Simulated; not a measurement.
# Angle-resolved view of trilayer GaS

Wanted: the bands by layer, the work function or ionisation potential, and valence spectra of trilayer GaS.

Main program and level: unnamed code; DFT, PBEsol, plane-wave PAW, default files, scalar-relativistic.

Most raw output is cut from this account.

### Step 1. Set-up

The cell holds 12 atoms: 6 S and 6 Ga. Cell: a = 3.585 Å, b = 3.585 Å, c = 35.150 Å, α = 90.0°, β = 90.0°, γ = 120.0°. It derives from GaS. How the cell was made: sheets cut from a layered crystal; 3 sheets; fields of 0 to 0.4 V/Å follow. Regions: L1, 1 atom (1 S); L2, 1 atom (1 Ga); L3, 1 atom (1 Ga); mid, 2 atoms (2 Ga); rest, 7 atoms (5 S and 2 Ga). Vacuum lies along c.

### Step 2. Relaxing the atoms

Levels and vacuum steps follow bond lengths, so the atoms are relaxed first. A dispersion term is on, which sets the spacing of the sheets.

input.yaml reads:

```yaml
crystal:
  lattice:
    - [3.585, 0.0, 0.0]
    - [-1.7925, 3.104701073, 0.0]
    - [0.0, 0.0, 35.15]
  atoms:
    - { symbol: S, position: [0.666666667, 0.333333333, 0.786628734] }
    - { symbol: Ga, position: [0.333333333, 0.666666667, 0.755761024] }
    - { symbol: Ga, position: [0.333333333, 0.666666667, 0.685206259] }
    - { symbol: S, position: [0.666666667, 0.333333333, 0.654338549] }
    - { symbol: S, position: [0.333333333, 0.666666667, 0.566145092] }
    - { symbol: Ga, position: [0.666666667, 0.333333333, 0.535277383] }
    - { symbol: Ga, position: [0.666666667, 0.333333333, 0.464722617] }
    - { symbol: S, position: [0.333333333, 0.666666667, 0.433854908] }
    - { symbol: S, position: [0.666666667, 0.333333333, 0.345661451] }
    - { symbol: Ga, position: [0.333333333, 0.666666667, 0.314793741] }
    - { symbol: Ga, position: [0.333333333, 0.666666667, 0.244238976] }
    - { symbol: S, position: [0.666666667, 0.333333333, 0.213371266] }
kpoints:
  mp_grid: { grid: [6, 6, 1] }
scf:
  occupations: { method: fermi_dirac, width: 0.02 }
  n_extra_bands: 11
hamiltonian:
  xc: pbesol
  pseudopotentials: { kind: paw }
  dispersion: d3bj
output:
  forces: true
  write_potential: true
  volumetric_format: []
relax:
  f_tol: 0.03
  max_steps: 45
```

Started as:

```sh
$ dft run input.yaml --threads 4 --pin off --max-ram 11264MiB --backend cpu --events-out ev --progress --plain --runs-dir out
```

The job ended after 21 s (4 threads of Arm Neoverse V1, shared host; peak memory 0.89 GiB).

Step by step:

```csv
step,energy less that of the first step (eV),largest force component (eV/Å)
1,0.0000,0.2465
2,-0.0514,0.0336
3,-0.0565,0.0470
4,-0.0581,0.0217
```

The run keeps the 12 symmetry operations that it works with, so distortions that break them were not tested.

The atoms that moved most (Å):

```csv
atom,dx,dy,dz,length
S12,0.000,0.000,0.313,0.313
S1,0.000,0.000,-0.313,0.313
Ga2,0.000,0.000,-0.299,0.299
Ga11,0.000,0.000,0.299,0.299
Ga3,0.000,0.000,-0.243,0.243
Ga10,0.000,0.000,0.243,0.243
S4,0.000,0.000,-0.224,0.224
S9,0.000,0.000,0.224,0.224
```

A gap read on the k-mesh alone can miss the band edges.

This step gave:

```yaml
free_energy: -27779.0731 eV
fermi_energy: 2.940 eV
symmetry_operations: 12
gap_on_the_k_mesh: 1.586 eV
ionisation_potential_upper_face: 5.652 eV
upper_vacuum_level_less_the_lowest_empty_level_kohn_sham_affinity: 4.066 eV
ionisation_potential_lower_face: 5.652 eV
```

The relaxation ends 4.8 meV an atom lower, with a largest force component of 0.022 eV/Å.

### Step 3. Layer-resolved bands, DOS and potential

This is the main run. States are solved along the surface zone's path and weighed by where they lie along the normal, since photoemission sees the top layers.

input.yaml reads:

```yaml
crystal:
  lattice:
    - [3.5850000002, 0.0, 0.0]
    - [-1.7925000001, 3.1047010728, 0.0]
    - [0.0, 0.0, 35.15]
  atoms:
    - { symbol: S, position: [0.6666666667, 0.3333333333, 0.7777345789] }
    - { symbol: Ga, position: [0.3333333333, 0.6666666667, 0.7472412892] }
    - { symbol: Ga, position: [0.3333333333, 0.6666666667, 0.6782910798] }
    - { symbol: S, position: [0.6666666667, 0.3333333333, 0.6479621714] }
    - { symbol: S, position: [0.3333333333, 0.6666666667, 0.5647114331] }
    - { symbol: Ga, position: [0.6666666667, 0.3333333333, 0.5344265706] }
    - { symbol: Ga, position: [0.6666666667, 0.3333333333, 0.4655734294] }
    - { symbol: S, position: [0.3333333333, 0.6666666667, 0.4352885669] }
    - { symbol: S, position: [0.6666666667, 0.3333333333, 0.3520378286] }
    - { symbol: Ga, position: [0.3333333333, 0.6666666667, 0.3217089202] }
    - { symbol: Ga, position: [0.3333333333, 0.6666666667, 0.2527587108] }
    - { symbol: S, position: [0.6666666667, 0.3333333333, 0.2222654211] }
kpoints:
  mp_grid: { grid: [12, 12, 1] }
scf:
  occupations: { method: fermi_dirac, width: 0.02 }
  n_extra_bands: 14
hamiltonian:
  xc: pbesol
  pseudopotentials: { kind: paw }
output:
  forces: true
  write_potential: true
  volumetric_format: []
  dos:
    projected: true
    de: 0.05
    e_range: [-30, 12]
    method: { smearing: { sigma: 0.12, scheme: gaussian } }
  eigenstates:
    kpoints:
      - [0.33333333, 0.33333333, 0.0]
      - [0.3125, 0.3125, 0.0]
      - [0.29166667, 0.29166667, 0.0]
      - [0.27083333, 0.27083333, 0.0]
      - [0.25, 0.25, 0.0]
      - [0.22916667, 0.22916667, 0.0]
      # [... 30 more points ...]
      - [0.375, 0.25, 0.0]
      - [0.35416667, 0.29166667, 0.0]
    e_range: [-8.0, 6.0]
    unfold:
      supercell_matrix: [[1, 0, 0], [0, 1, 0], [0, 0, 1]]
      layers:
        axis: 3
        edges: [0.108467, 0.287233, 0.435031, 0.564969, 0.712766, 0.891532]
```

The job ended after 60 s (4 threads; peak memory 1.5 GiB; 4 min of CPU time).

This step gave:

* free energy: -27776.4145 eV
* Fermi energy: 2.957 eV
* gap on the k-mesh: 1.585 eV
* zero of energy: valence-band maximum
* share of occupied states in no projected shell: 0.0033 of the occupied states in the window
* ionisation potential, upper face: 5.651 eV
* ionisation potential, lower face: 5.651 eV

A(k,E), total over k along the path and E. Zero: valence-band maximum.

Ten even steps from '0' (0.1 eV⁻¹) to '9' (14.8 eV⁻¹), each cell a mean:
```
321111110035654332354210134122
122111223331002200002455543211
211233333320001200000000000112
112223433312222254200000002221
011320000021112102332211133110
221000000001210000123344421122
000000000000000000000111000000
000000000000000000000000000000
000000000000000000000000000000
000000001111111110000000000000
000002322111111112320000000000
000221000026973100012100000000
333100003678578653100123223333
332211265440002424666555433333
321113533300000231124556631123
011255222011111022110011244210
003642221111111122211222233210
344201122101110112221000001333
320000300000000000210000000023
000012000000000000020000000000
112310011000000000002100000001
221023322222222222231133333222
```
Columns: k along the path (Å⁻¹) from 0 to 2.76; rows upwards: E (eV) from -6.90 to 4.9.

A(k,E), top over k along the path and E. Zero: valence-band maximum.

Ten even steps from '0' (0.01 eV⁻¹) to '9' (3.00 eV⁻¹), each cell a mean:
```
221111110024543222343100123122
111111122221002200002444432111
211122233310001100000000000011
111222322212222243100000001111
001210000021111101332111133100
121000000001210000013333320121
000000000000000000000000000000
000000000000000000000000000000
000000000000000000000000000000
000000000010001100000000000000
000001221111111112210000000000
000220000026983100012100000000
223100002555246553100122222322
432111153330002312555444322334
211113523300000131123444531122
001244231000000012110011123100
002431111111111111111111123200
343100021000000002110000000233
210000200000000000200000000012
000012000000000000020000000000
112210000000000000002100000011
110012212222222221221122322211
```
Columns: k along the path (Å⁻¹) from 0 to 2.76; rows upwards: E (eV) from -6.90 to 4.9.

A(k,E), middle over k along the path and E. Zero: valence-band maximum.

Ten even steps from '_' (0.01 eV⁻¹) to '@' (2.99 eV⁻¹), each cell a mean:
```
====::::::::::..____==**%%##++====----++++--......::--::----
..::::......::--======::__..----______..::==++++++++==--::..
......::----::======::______..::______________________......
..::::::--==++======::--::::--==##++::..__________....::::..
......--::..________::::------::__--==++::::::..::----......
::::::________________......________..::==========--..::::::
________________________________________....::::..__________
____________________________________________________________
____________________________________________________________
________________....................________________________
__________::::::........____......::--::____________________
____..::::..________::++@@##--..______..--..________________
------::________::**##@@##%%@@**++--..____::::::::::--------
--::::......::****====______::==--++##**++========------::--
::........--++--::--__________::::....::==++******--......::
__....::++++::::--............__::::....____....::====::..__
__..--**++....::....____________..--::........::::----::..__
--====::......::::................::::::....________::--==--
--::________--..____________________::..________________::--
________..--__________________________::____________________
__..::==::____......__________......____--..________________
--::..__::==----::--::--::------::::----....--====--==------
```
Columns: k along the path (Å⁻¹) from 0 to 2.76; rows upwards: E (eV) from -6.90 to 4.9.

Peaks of A(k,E) at the labelled points: for each region the eleven nearest the zero at most, each over 6 % of that point's highest, and the highest may be left out; weight and spread sum the levels within three half widths or 0.3 eV, so near peaks share levels. Peaks of the spectral function, the first 40 of 99 rows:

```csv
point,weight on,E (eV),A (1/eV),weight near the peak,rms spread of levels (eV)
K,total,-3,13.51,3,0.05
K,total,-2.92,9.073,3,0.05
K,total,-2.46,8.178,3,0.102
K,total,-2.38,8.647,3,0.102
K,total,-2.22,7.605,4,0.203
K,total,-1.94,8.02,4,0.179
K,total,-1.8,11.61,3,0.071
K,total,1.78,6.73,2,0.121
K,total,2.02,6.89,3,0.202
K,total,2.28,6.659,2,0.126
K,total,3.36,13.08,3,0.041
K,top,-2.98,1.338,0.372,0.048
K,top,-2.9,1.623,0.372,0.048
K,top,-2.38,2.341,0.676,0.087
K,top,-2.22,2.094,0.912,0.185
K,top,-1.94,1.755,0.743,0.18
K,top,-1.82,1.526,0.456,0.067
K,top,1.78,0.666,0.33,0.109
K,top,2.02,1.58,0.49,0.174
K,top,2.28,1.079,0.398,0.123
K,top,3.34,1.844,0.495,0.049
K,top,3.42,1.962,0.495,0.049
K,middle,-4.6,2.184,0.901,0.178
K,middle,-4.4,2.162,0.651,0.103
K,middle,-3.02,3.337,0.546,0.017
K,middle,-2.48,2.193,0.475,0.054
K,middle,-2.38,1.486,0.475,0.054
K,middle,-1.78,3.797,0.693,0.04
K,middle,1.78,2.396,0.38,0.036
K,middle,2.28,2.103,0.336,0.039
K,middle,3.36,3.692,0.611,0.015
K,middle,4.46,5.028,1.062,0.074
K,middle,4.62,2.028,1.062,0.074
Γ,total,-1.58,25.95,12,0.091
Γ,total,-1.4,34.87,13,0.118
Γ,total,-1.18,9.16,9,0.084
Γ,total,-0.62,6.616,1,0
Γ,total,0,6.534,1,0
Γ,total,1.8,6.541,2,0.145
Γ,total,2.08,6.889,3,0.221
```

The DOS has structure finer than the step of the table below, so its rows give means over 1 eV, whole bins alone (the curve runs from -16.9 to 4.67 eV). Peaks (eV: height): total -14.6: 120; S 3p -6.5: 4.23, -4.2: 5.64, -2.4: 9.87, -0.8: 3.31; Ga 4p -6.5: 2.19, -4.1: 2.61, -2.9: 2.22, 2.4: 3.55; S 3s -15.0: 4.14, -12.2: 7.34, -6.5: 1.08; Ga 4s -7.3: 3.46, -6.5: 4.07, -4.4: 0.788, 3.2: 3.42.

DOS against E, zero at the valence-band maximum; means over each step; values in states/eV/cell:

```csv
E (eV),total,S 3p,Ga 4p,S 3s,Ga 4s,Ga 3d
-16,0,0,0,0,0,0
-15,49.9,0.208,0.317,1.27,0.124,48.0
-14,11.6,0.0506,0.217,0.763,0.312,10.2
-13,5.23,0.102,0.969,2.87,0.528,0.745
-12,5.29,0.0419,0.913,3.43,0.173,0.724
-11,0,0,0,0,0,0
-10,0,0,0,0,0,0
-9,0,0,0,0,0,0
-8,0.469,0.184,0.0269,0.00749,0.245,0.00206
-7,5.88,2.09,0.718,0.431,2.56,0.0304
-6,3.38,1.51,0.511,0.258,1.05,0.0179
-5,1.97,1.11,0.363,0.142,0.317,0.0134
-4,7.55,4.73,1.97,0.269,0.483,0.0440
-3,9.51,7.12,1.86,0.167,0.219,0.0668
-2,9.00,6.69,1.73,0.145,0.296,0.0612
-1,3.59,2.25,0.903,0.0392,0.308,0.0171
0,0.674,0.483,0.119,0.00709,0.0480,0.00353
1,0.0208,0.00442,0.0106,0.00279,0.00133,0
2,4.23,1.21,1.72,0.309,0.597,0.0174
3,7.24,2.19,1.66,0.397,2.42,0.0125
4,5.14,0.819,2.60,0.299,0.434,0.00791
```

Sums over each group's atoms; a table of it gives point samples, which can step over narrow peaks. DOS of the group against E, zero at the valence-band maximum; 7 of 16 lines; values in states/eV:

```csv
E (eV),other layers: S 3p,other layers: S 3s,layer 1: S 3p,middle: Ga 4p,other layers: Ga 4p,other layers: Ga 4s,middle: Ga 4s
-16,0,0,0,0,0,0,0
-15,0.189,2.45,0.0334,0.224,0.206,0.0657,0.0731
-14,0.0185,0.567,0.00297,0.0504,0.0347,0.101,0.111
-13,0.0897,2.26,0.0170,0.316,0.314,0.180,0.175
-12,0.0224,3.06,0.00572,0.280,0.331,0.0372,0.0289
-11,0,0,0,0,0,0,0
-10,0,0,0,0,0,0,0
-9,0,0,0,0,0,0,0
-8,0.00199,4.4e-5,1.5e-4,2.1e-4,6.6e-5,5.2e-4,0.00166
-7,1.07,0.279,0.191,0.149,0.108,0.585,0.581
-6,0.884,0.108,0.187,0.0774,0.0831,0.200,0.182
-5,0.722,0.111,0.121,0.0989,0.0740,0.0988,0.0965
-4,3.96,0.247,0.754,0.584,0.768,0.187,0.122
-3,6.23,0.152,1.31,0.669,0.697,0.0794,0.0816
-2,5.47,0.116,1.02,0.581,0.539,0.0935,0.104
-1,1.88,0.0319,0.386,0.310,0.302,0.111,0.111
0,0.427,0.00702,0.0488,0.0582,0.0249,0.0107,0.0211
1,0,0,0,0,0,0,0
2,0.938,0.274,0.182,0.564,0.575,0.159,0.191
3,2.03,0.410,0.398,0.633,0.603,0.952,0.933
4,0.426,0.239,0.0934,0.841,0.704,0.0692,0.0788
```

Simulated valence spectra by photon energy, shown to 13 eV, since a deeper line would dwarf them at some energies; the 100 % can be that line's tail at the edge; this run's widths, added to any smearing of the DOS itself: Gaussian 0.35 eV, Lorentzian 0.2 eV plus 0.03 an eV of depth. Intensity against binding energy, zero at the valence-band maximum; values in % of the maximum within 13 eV:

```csv
binding energy (eV),21.2 eV,60 eV,600 eV,1486.7 eV,5414.7 eV
-1.0,1.28,1.63,1.28,1.20,0.816
-0.5,2.21,2.29,1.70,1.68,1.21
0.0,7.69,5.75,3.87,4.24,3.45
0.5,21.0,15.4,8.98,10.3,8.99
1.0,31.3,22.1,13.2,15.8,14.7
1.5,46.6,32.7,19.2,22.6,19.8
2.0,77.6,53.3,30.4,33.8,25.4
2.5,99.8,71.0,38.1,41.2,28.5
3.0,86.8,61.6,33.9,37.4,27.3
3.5,63.3,44.6,26.2,30.3,24.9
4.0,57.5,40.5,25.3,31.0,28.9
4.5,39.2,28.1,18.9,23.7,23.9
5.0,17.3,15.0,10.6,13.6,15.6
5.5,13.1,13.3,9.64,12.9,16.6
6.0,18.4,18.6,13.7,19.8,28.3
6.5,30.7,31.4,24.0,38.5,60.7
7.0,20.8,23.6,19.1,30.8,50.7
7.5,14.0,16.9,14.2,21.7,35.7
8.0,4.01,7.97,7.24,8.40,10.4
8.5,1.70,6.62,6.34,5.99,5.11
9.0,1.05,7.04,6.91,6.03,4.16
9.5,0.751,8.14,8.09,6.85,4.24
10.0,0.575,9.92,9.92,8.35,5.01
10.5,0.460,12.7,12.8,10.9,6.73
11.0,0.379,17.8,17.7,15.8,10.7
11.5,-,29.9,29.3,29.0,23.9
12.0,-,66.3,63.6,72.3,72.4
12.5,-,91.1,89.4,99.8,98.2
```

Maxima picked by a test of local sharpness, so broad peaks and shoulders can be missing; peaks within 0.45 eV of a curve's cut are left out. Valence peaks, by row:

```csv
photon energy (eV),binding energy (eV),height (% of the maximum within 13 eV),main shell,its share (%)
21.2,6.501,30.89,S 3p,87.15
21.2,2.501,100,S 3p,93.65
60,14.7,1234,Ga 3d,99.16
60,6.551,31.73,S 3p,57.11
60,2.551,71.39,S 3p,91.17
600,14.7,1275,Ga 3d,99.32
600,6.551,24.45,S 3p,35.48
600,2.501,38.12,S 3p,78.96
1487,14.7,905.7,Ga 3d,98.12
1487,12.5,100,S 3s,50.39
1487,6.601,39.41,Ga 4s,45.37
1487,4.051,31.03,S 3p,51.29
1487,2.451,41.23,S 3p,70.79
5415,14.7,259.4,Ga 3d,90.04
5415,12.4,100,S 3s,78.9
5415,6.601,62.76,Ga 4s,69.22
5415,4.101,29.18,Ga 4s,33.26
```

The planar mean, electrostatic potential oscillates, so the rows of the table below give means over windows of 3.73 Å about each position, cut where the curve ends. Its maxima inside the range that stand out by 2 % of the span (Å: eV): 10.1: 2.27, 13.8: 4.79, 17.6: 2.25, 21.4: 4.79, 25.0: 2.27. Its minima: 8.2: -8.43, 12.0: -8.50, 15.7: -8.53, 19.5: -8.53, 23.1: -8.50, 26.9: -8.43.

From the valence-band maximum. The planar mean, electrostatic potential by z; means over each step:

```csv
z (Å),"planar mean, electrostatic potential (eV)"
1.86,5.65
5.59,4.53
9.32,-3.42
13.05,-1.60
16.78,-3.46
20.51,-1.61
24.24,-3.43
27.97,-0.653
31.70,5.65
```

The intensity has structure finer than the step of the table below, so its rows give means over 0.5 eV, whole bins alone (the curve runs from -16.9 to 1.47 eV). Peaks (eV: height): S K-beta -2.53: 100.0; S K-beta, E along x -6.53: 35.8, -2.73: 90.2; S K-beta, E along y -6.53: 35.8, -2.73: 90.2; S K-beta, E along z -2.43: 126; S L2,3 -14.93: 31.7, -12.33: 100.0, -6.53: 14.7.

Shapes are the site's partial DOS without matrix elements, which overweights lines from ligand s bands. Intensity against emission energy less the core level's binding energy, zero at the valence-band maximum; means over each step; 7 of 10 lines; values in % of the unpolarised maximum:

```csv
emission energy less the core level's binding energy (eV),S K-beta,"S K-beta, E along x","S K-beta, E along y","S K-beta, E along z","S L2,3",Ga K-beta valence,"Ga K-beta valence, E along x"
-16.5,0.478,0.468,0.468,0.498,1.96,7.39,7.87
-16.0,0.675,0.640,0.640,0.747,3.70,9.97,10.7
-15.5,1.16,1.05,1.05,1.37,11.5,13.7,14.7
-15.0,2.01,1.91,1.91,2.20,28.4,17.9,19.1
-14.5,2.15,2.24,2.24,1.97,19.1,22.1,23.4
-14.0,1.63,1.72,1.72,1.46,22.6,27.4,29.0
-13.5,1.56,1.66,1.66,1.35,41.0,34.3,37.1
-13.0,1.67,1.83,1.83,1.35,61.8,40.4,45.5
-12.5,1.61,1.77,1.77,1.30,90.9,41.9,49.2
-12.0,1.32,1.42,1.42,1.11,68.7,36.5,43.7
-11.5,1.10,1.19,1.19,0.922,17.7,27.3,32.4
-11.0,1.11,1.22,1.22,0.895,5.86,19.8,22.7
-10.5,1.24,1.38,1.38,0.963,3.10,15.4,16.6
-10.0,1.49,1.68,1.68,1.09,1.98,13.3,13.4
-9.5,1.88,2.18,2.18,1.29,1.42,12.7,11.9
-9.0,2.56,3.06,3.06,1.58,1.12,13.5,11.7
-8.5,3.96,4.91,4.91,2.05,1.00,15.9,12.7
-8.0,7.68,10.0,10.0,2.97,1.21,20.4,15.1
-7.5,15.8,21.2,21.2,5.16,3.26,27.7,18.7
-7.0,23.3,29.9,29.9,10.1,8.71,36.5,22.5
-6.5,27.8,34.9,34.9,13.6,13.0,42.9,26.2
-6.0,22.9,29.1,29.1,10.5,5.57,44.6,30.6
-5.5,20.1,24.5,24.5,11.4,3.76,47.8,38.6
-5.0,26.1,28.9,28.9,20.6,3.76,58.1,52.5
-4.5,43.9,43.3,43.3,45.1,5.36,74.4,70.7
-4.0,60.1,57.3,57.3,65.7,6.41,89.3,86.8
-3.5,71.3,68.3,68.3,77.1,4.60,97.4,96.6
-3.0,89.3,84.5,84.5,98.9,4.33,99.7,99.4
-2.5,98.5,87.2,87.2,121,4.70,97.1,91.8
-2.0,81.6,73.2,73.2,98.3,3.44,89.7,74.2
-1.5,53.7,47.1,47.1,66.7,1.71,77.4,53.3
-1.0,36.7,22.6,22.6,64.9,1.10,61.3,36.1
-0.5,24.8,11.2,11.2,52.0,0.646,44.8,24.4
0.0,12.8,5.93,5.93,26.6,0.308,30.8,17.0
0.5,6.13,3.67,3.67,11.1,0.136,21.0,12.4
1.0,3.65,2.59,2.59,5.77,0.110,14.9,9.42
```

(Part 1 of 2 ends here.)

[Logs are printed without paths, hosts, clocks, repeated set-up lines and the standing remarks that a program may print on its own settings, such as how far it seeks lower states.]

[Hosts, paths, dates, database ids (printed as entryN), source tags and the programs' standing remarks are cut or masked in the printed files.]

[Maps of the electrostatic potential energy from the program leave out the sawtooth potential of an applied field or a dipole correction, so their vacuum need not be flat; work functions include it.]
